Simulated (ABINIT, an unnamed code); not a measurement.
# RbBr (Fm-3m): G0W0 with ABINIT, start to end, part 3 of 3

Aim: the G0W0 gap of RbBr (Fm-3m) on PBE, step by step.

ABINIT 10.8.3.22 (patched build); PBE and many-body steps on it, plane waves. Known limits of the many-body steps: not at the basis limit; no spin-orbit coupling.

So far. Step 4 (Empty states on the mesh, 4×4×4 mesh, 150 bands): On this mesh the gap is 4.364 eV. Step 5 (Screening, 4×4×4 mesh, 138 bands, screening to 176.9 eV): Local fields lower ε∞ by 17 %.

The database entry behind the starting cell differs from later determinations by our own check (about 0.5 % short), so it need not match the best structure at ambient conditions.

### Step 6. Self-energy, 4×4×4 mesh, 138 bands, screening to 176.9 eV

The self-energy is evaluated for the states that the input lists, and the levels follow from it, in one-shot runs by the linearised quasiparticle equation.

This step: G0W0 on PBE, plane waves, norm-conserving pseudopotentials.

run.abi reads:

```
acell 3*1.0 Angstrom
rprim 
  0.000000000000 3.427000000000 3.427000000000
  3.427000000000 0.000000000000 3.427000000000
  3.427000000000 3.427000000000 -0.000000000000
ntypat 2
znucl 37 35
natom 2
typat 1 2
xred 
  0.000000000000 0.000000000000 0.000000000000
  0.500000000000 0.500000000000 0.500000000000
pp_dirpath "pseudos"
pseudos "Rb.upf, Br.upf"
ecut 19
ngkpt 4 4 4
nshiftk 1
shiftk 0 0 0
kptopt 1
chksymbreak 0
istwfk *1
occopt 1
irdwfk 1
optdriver 4
nband 138
gwcalctyp 0
ecutsigx 19
symsigma 1
nkptgw 1
kptgw 
  0.0000000000 0.0000000000 0.0000000000
bdgw 
  6 12
ecuteps 6.5
irdscr 1
ppmodel 1
indata_prefix "in"
outdata_prefix "out"
tmpdata_prefix "tmp"
```

The run is started by

```sh
abinit run.abi > log
```

Numbers of over 12 decimals in the logs are rounded to 6 here.

The log of the run:

```text
.Version 10.8.3.22 of ABINIT. v10.8.2 released Aug 2026.

 Symmetries : space group Fm -3 m (#225); Bravais cF (face-center cubic)
[... echo of the input left out ...]
== DATASET  1 ==================================================================
-   mpi_nproc: 1, omp_nthreads: -1 (-1 if OMP is not activated)

--- !DatasetInfo
iteration_state: {dtset: 1, }
dimensions: {natom: 2, nkpt: 8, mband: 138, nsppol: 1, nspinor: 1, nspden: 1, mpw: 2180, }
cutoff_energies: {ecut:  19.0, pawecutdg:  -1.0, }
electrons: {nelect:   1.60000000E+01, charge:   0.00000000E+00, occopt:   1.00000000E+00, tsmear:   1.00000000E-02, }

 SIGMA: Calculation of the GW corrections

 Based on a program developped by R.W. Godby, V. Olevano, G. Onida, and L. Reining.
 Incorporated in ABINIT by V. Olevano, G.-M. Rignanese, and M. Torrent.
.Using double precision arithmetic ; gwpc =  8

[... cell and pseudopotentials left out ...]
--------------------------------------------------------------------------------

 ==== K-mesh for the wavefunctions ====
 Number of points in the irreducible wedge :     8
[... list of points left out ...]
 Together with 48 symmetry operations and time-reversal symmetry
 yields    64 points in the full Brillouin Zone.

 ==== Q-mesh for screening function ====
 Number of points in the irreducible wedge :     8
[... list of points left out ...]
 Together with 48 symmetry operations and time-reversal symmetry
 yields    64 points in the full Brillouin Zone.

 vcoul_init : cutoff-mode = AUXILIARY_FUNCTION
 q-points for optical limit:   1
     1)      0.000010    0.000020    0.000030
 setmesh: FFT mesh size selected  =    36x   36x   36
          total number of points  =        46656

 Number of electrons calculated from density =   16.0000; Expected =   16.0000
 average of density, n =  0.029454
 r_s =    2.0087
 omega_plasma =   16.5551 [eV]

 === KS Band Gaps ===
  >>>> For spin  1
   Minimum direct gap =   4.3636 [eV], located at k-point      :   0.0000  0.0000  0.0000
   Fundamental gap    =   4.3636 [eV], Top of valence bands at :   0.0000  0.0000  0.0000
                                       Bottom of conduction at :   0.0000  0.0000  0.0000
 SIGMA fundamental parameters:
 PLASMON POLE MODEL  1
 number of plane-waves for SigmaX                 2109
 number of plane-waves for SigmaC and W            411
 number of plane-waves for wavefunctions          2109
 number of bands                                   138
 number of independent spin polarizations            1
 number of spinorial components                      1
 number of k-points in IBZ                           8
 number of q-points in IBZ                           8
 number of symmetry operations                      48
 number of k-points in BZ                           64
 number of q-points in BZ                           64
 number of frequencies for dSigma/dE                 9
 frequency step for dSigma/dE [eV]                0.25
 number of omega for Sigma on real axis              0
 max omega for Sigma on real axis  [eV]           0.00
 zcut for avoiding poles [eV]                     0.10

 EPSILON^-1 parameters (SCR file):
 dimension of the eps^-1 matrix on file            411
 dimension of the eps^-1 matrix used               411
 number of plane-waves for wavefunctions          2109
 number of bands                                   138
 number of q-points in IBZ                           8
 number of frequencies                               2
 number of real frequencies                          1
 number of imag frequencies                          1

 matrix elements of self-energy operator (all in [eV])

 Perturbative Calculation

--- !SelfEnergy_ee
iteration_state: {dtset: 1, }
kpoint     : [   0.000,    0.000,    0.000, ]
spin       : 1
KS_gap     :    4.364
QP_gap     :    6.724
Delta_QP_KS:    2.360
data: !SigmaeeData |
     Band     E0 <VxcDFT>   SigX SigC(E0)      Z dSigC/dE  Sig(E)    E-E0       E
        6  -1.042 -12.668 -16.491   1.680   0.813  -0.230 -14.410  -1.742  -2.783
        7  -1.042 -12.668 -16.491   1.680   0.813  -0.230 -14.410  -1.742  -2.783
        8  -1.042 -12.668 -16.491   1.680   0.813  -0.230 -14.410  -1.742  -2.783
        9   3.322  -6.375  -2.894  -2.768   0.868  -0.152  -5.757   0.618   3.940
       10   6.243  -7.381  -3.248  -2.861   0.863  -0.159  -6.283   1.097   7.341
       11   6.243  -7.381  -3.248  -2.861   0.863  -0.159  -6.283   1.097   7.341
       12   6.243  -7.381  -3.248  -2.861   0.863  -0.159  -6.283   1.097   7.341

== END DATASET(S) ==============================================================
================================================================================

 -outvars: echo values of variables after computation  --------
           etotal      0.0000000000E+00
            nband         138
             nkpt           8
          spgroup         225
 [... the other variables as echoed above ...]

 Calculation completed.
```

This step gave:

```yaml
g0w0_gap_on_the_points_computed: 6.723 eV
starting_gap_on_the_mesh: 4.364 eV
k_of_the_valence_top: 0, 0, 0
k_of_the_conduction_bottom: 0, 0, 0
z_at_the_valence_top: 0.813
z_at_the_conduction_bottom: 0.868
least_direct_g0w0_gap_on_the_computed_points: 6.723 eV
```

The gap on the mesh goes from 4.36 eV to 6.72 eV, a correction of +2.36 eV.

Limits: finite bands, cutoff and mesh; no spin-orbit coupling. v1 is the top filled band, c1 the lowest empty one. The levels before and after the correction (eV, zero at the valence-band top of each column):

```
           conduction bottom  valence top
Kohn-Sham               4.36         0.00
     G0W0               6.72         0.00
```

```
             level  energy (eV)
Kohn-Sham  Γ v3-v1        0.000
Kohn-Sham     Γ c1        4.364
Kohn-Sham  Γ c2-c4        7.285
     G0W0  Γ v3-v1        0.000
     G0W0     Γ c1        6.723
     G0W0  Γ c2-c4       10.124
```

### Step 8. What came out

```
PBE gap              : 4.36 eV, direct
G0W0 gap on the mesh : 6.72 eV
GW settings          : 4×4×4 mesh, 138 bands, screening to 176.9 eV, Godby-Needs plasmon pole
known limits         : not at the basis limit; no spin-orbit coupling
```

In words: G0W0 moves the gap on the mesh from 4.36 eV to 6.72 eV (+2.36 eV), with Z of 0.81 and 0.87 at the edges. Local fields lower the RPA ε∞ on this mesh from 2.84 to 2.36. Only 1 of the mesh's irreducible points was corrected, so a valley elsewhere could overtake. The dearest step here is «screening». Bands and cutoff are finite, so the gap is not at the basis limit. The miss can reach some tenths of an eV and take either sign; the mesh is an error of its own. In the G0W0 run levels were corrected at 1 k point alone, so a gap called «on the mesh» is the least over those, and an edge elsewhere would be missed. The many-body steps are scalar-relativistic: spin-orbit coupling is not in them.

[Paths, hosts, dates, memory and timing lines, banners, echoed tables and standing remarks are left out of the program output.]

[Logs are printed without paths, hosts, clocks, repeated set-up lines and the standing remarks that a program may print on its own settings, such as how far it seeks lower states.]

[Runs of the session that timed out or met a known fault of the program may be left out.]

[Hosts, paths, dates, database ids (printed as entryN), source tags and the programs' standing remarks are cut or masked in the printed files.]

[G0W0 gaps are taken among the corrected bands and points alone; a level outside them can change the order at an edge.]

[Where the unnamed code stands beside ABINIT at settings called matched, ABINIT's density can come from a denser mesh and the files from another edition; pairs whose starting gaps differed by over 0.03 eV were left out, so agreement reads better than it is.]
